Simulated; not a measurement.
# Magnetic state of GdSe from several starts

Does GdSe prefer parallel or opposed moments?

Method: PBEsol with U = 6 eV on Gd f; plane-wave spin-polarised DFT, collinear, default PAW files, self-consistent single point.

This is a report of a sequence of runs, with most program output left out.

## 1. The starting structure

Symmetry: Fm-3m, No. 225, cubic system. The conventional cell has a = 5.771 Å, b = 5.771 Å, c = 5.771 Å, α = 90.00°, β = 90.00°, γ = 90.00°. Nearest to Gd lie 6 Se at 2.89 Å. Nearest to Se lie 6 Gd at 2.89 Å. Farther neighbours and most contacts between anions are not listed.

## 2. Start 1: ferro +

The density is converged from the given moments; the state reached depends on that start.

All moments start parallel, the simplest order.

File input.yaml:

```yaml
crystal:
  lattice:
    - [0.0, 2.8855, 2.8855]
    - [2.8855, 0.0, 2.8855]
    - [2.8855, 2.8855, 0.0]
  atoms:
    - { symbol: Gd, position: [0.0, 0.0, 0.0], spin: 7.0 }
    - { symbol: Se, position: [0.5, 0.5, 0.5] }
magnetization:
  spin_polarized: true
kpoints:
  mp_grid: { grid: [8, 8, 8] }
hamiltonian:
  xc: pbesol
  hubbard: { sites: [{ species: Gd, l: f, u_eff: 6.0 }] }
scf:
  occupations: { method: fermi_dirac, width: 0.1 }
  lower_state_search: "off"
checkpoint:
  write: ground.run
  compress: false
  write_wavefunctions: false
  write_every: 100000
```

Command:

```bash
$ dft run input.yaml --threads 4 --pin off --max-ram 8192MiB --backend cpu --events-out ev --progress --plain --runs-dir out
```

Wall time 2.1 s (4 threads of Arm Neoverse V1, shared host); peak memory 0.39 GiB.

Site moment by atom:

```
atom  site moment (μB)
 Gd1              7.08
 Se2             -0.03
```

The run ends ferromagnetic, with moments up to 7.08 μB.

## 3. Start 2: antiferro q=(0,0,1/2) +−

Wavevectors q are in fractions of the reciprocal vectors of the first cell as typed.

Opposed moments come next; the k mesh has the same density, so that energies compare.

The cell is doubled to 4 atoms to hold this order.

input.yaml, the sections that differ from step 2:

```yaml
crystal:
  lattice:
    - [0.0, 2.8855, 2.8855]
    - [2.8855, 0.0, 2.8855]
    - [5.771, 5.771, 0.0]
  atoms:
    - { symbol: Gd, position: [0.0, 0.0, 0.0], spin: 7.0 }
    - { symbol: Gd, position: [0.0, 0.0, 0.5], spin: -7.0 }
    - { symbol: Se, position: [0.5, 0.5, 0.25] }
    - { symbol: Se, position: [0.5, 0.5, 0.75] }
kpoints:
  mp_grid: { grid: [8, 8, 4] }
# magnetization, hamiltonian, scf, checkpoint: as in step 2
```

It took 4.5 s on 4 threads; peak memory 0.64 GiB; 17 s of CPU time.

Site moment by atom:

```
atom  site moment (μB)
 Gd1              7.11
 Gd2             -7.11
 Se3              0.00
 Se4              0.00
```

The run ends antiferromagnetic, with moments up to 7.11 μB, 10.6 meV an atom below the first run in free energy.

## 4. Start 3: antiferro q=(0,1/2,1/2) +−

A self-consistent run from these starting moments shows which magnetic state they lead to.

The cell is doubled to 4 atoms to hold this order.

This run holds the same structure in another cell (b 4.081 → 8.161 Å, c 8.161 → 7.068 Å, α 60.0 → 30.0°, β 60.0 → 54.7°).

input.yaml, the sections that differ from step 3:

```yaml
crystal:
  lattice:
    - [0.0, 2.8855, 2.8855]
    - [5.771, 0.0, 5.771]
    - [5.771, 2.8855, 2.8855]
  atoms:
    - { symbol: Gd, position: [0.0, 0.0, 0.0], spin: 7.0 }
    - { symbol: Gd, position: [0.0, 0.5, 0.0], spin: -7.0 }
    - { symbol: Se, position: [0.5, 0.0, 0.5] }
    - { symbol: Se, position: [0.5, 0.5, 0.5] }
kpoints:
  mp_grid: { grid: [8, 4, 8] }
# magnetization, hamiltonian, scf, checkpoint: as in step 3
```

It took 5.5 s on 4 threads; peak memory 0.66 GiB.

Site moment by atom:

```
atom  site moment (μB)
 Gd1              7.06
 Gd2             -7.06
 Se3              0.01
 Se4             -0.01
```

The run ends antiferromagnetic, with moments up to 7.06 μB, 0.747 meV an atom below the first run in free energy.

## 5. Energies of the orders

Lowest of the starts tried; no proof of the ground state. Ranking, by row:

```
               typed order        final state  order kept  energy over the lowest (meV an atom)  energy (meV a magnetic atom)  largest moment (μB)  net moment (μB a cell)  atoms
  antiferro q=(0,0,1/2) +-  antiferromagnetic         yes                                     0                             0                7.107                       0      4
antiferro q=(0,1/2,1/2) +-  antiferromagnetic         yes                                 9.879                         19.76                7.064                       0      4
                   ferro +      ferromagnetic         yes                                 10.63                         21.25                7.076                   7.232      2
```

## 6. Check by the couplings

Couplings from a run on the lowest state (constrained moments), the nearest shells, then any above a tenth of the largest J:

```
 pair  distance (Å)  mean J (meV)  range within the shell (meV)
Gd–Gd          4.08        -0.712                         0.040
Gd–Gd          5.77         -1.59                             0
Gd–Gd          7.07         0.236                         0.059
Gd–Gd          8.16        0.0273                         0.050
Gd–Gd          9.12         0.192                        0.0059
Gd–Gd         10.00       -0.0299                             0
```

With E = −Σ J e·e over ordered pairs, summed pair by pair out to 10.80 Å, the orders cost (meV a magnetic atom):

```
               typed order  self-consistent  from the couplings
  antiferro q=(0,0,1/2) +-              0.0                 0.0
antiferro q=(0,1/2,1/2) +-             19.8                19.5
                   ferro +             21.3                18.3
```

## 7. Results

```json
{
 "lowest state found": "antiferromagnetic (typed antiferro q=(0,0,1/2) +−)",
 "largest site moment in that state": "7.11 μB",
 "net moment a cell in that state": "0 μB",
 "next state": "antiferromagnetic, 19.8 meV a magnetic atom higher"
}
```

**Reading.** Of the runs that finished, the antiferromagnetic state from the start «antiferro q=(0,0,1/2) +−» lies lowest, with moments up to 7.11 μB, 20 meV a magnetic atom below the next, another antiferromagnetic state. The moments on Gd change by no more than 1 % between the orders, so they keep their size. A coupling run on the lowest state with moments reads a negative rotation (-2.0 meV a cell at q = (0.00, -0.50, 0.00) of its cell, a point of a coarse mesh), so another order, collinear or not, may lie lower; for orders in the ranking the self-consistent energies outweigh this reading. The couplings rank the orders otherwise than the self-consistent runs; why was not tested.

**Limits.** Only free energies at a smearing of 0.1 eV are compared; with states at the Fermi level the differences shift at zero width. Only 3 distinct end states were reached, which is no proof of the ground state: further patterns and wavevectors are not in the ranking. The cell is a database entry; whether it is the phase that this substance takes at low temperature was not checked, so the results belong to this structure alone. The program's own search for lower states was off in the run that this rests on. The 4f shell is half filled, so it carries no orbital moment to first order.

[Logs and program files are shortened in this print: banners, set-up blocks, solver, clock and traceback lines can be left out without a mark of their own.]

[Logs are printed without paths, hosts, clocks, repeated set-up lines and the standing remarks that a program may print on its own settings, such as how far it seeks lower states.]

[Hosts, paths, dates, database ids (printed as entryN), source tags and the programs' standing remarks are cut or masked in the printed files.]

[Where a cell is said to come from a database of computed structures, the database is the Materials Project.]
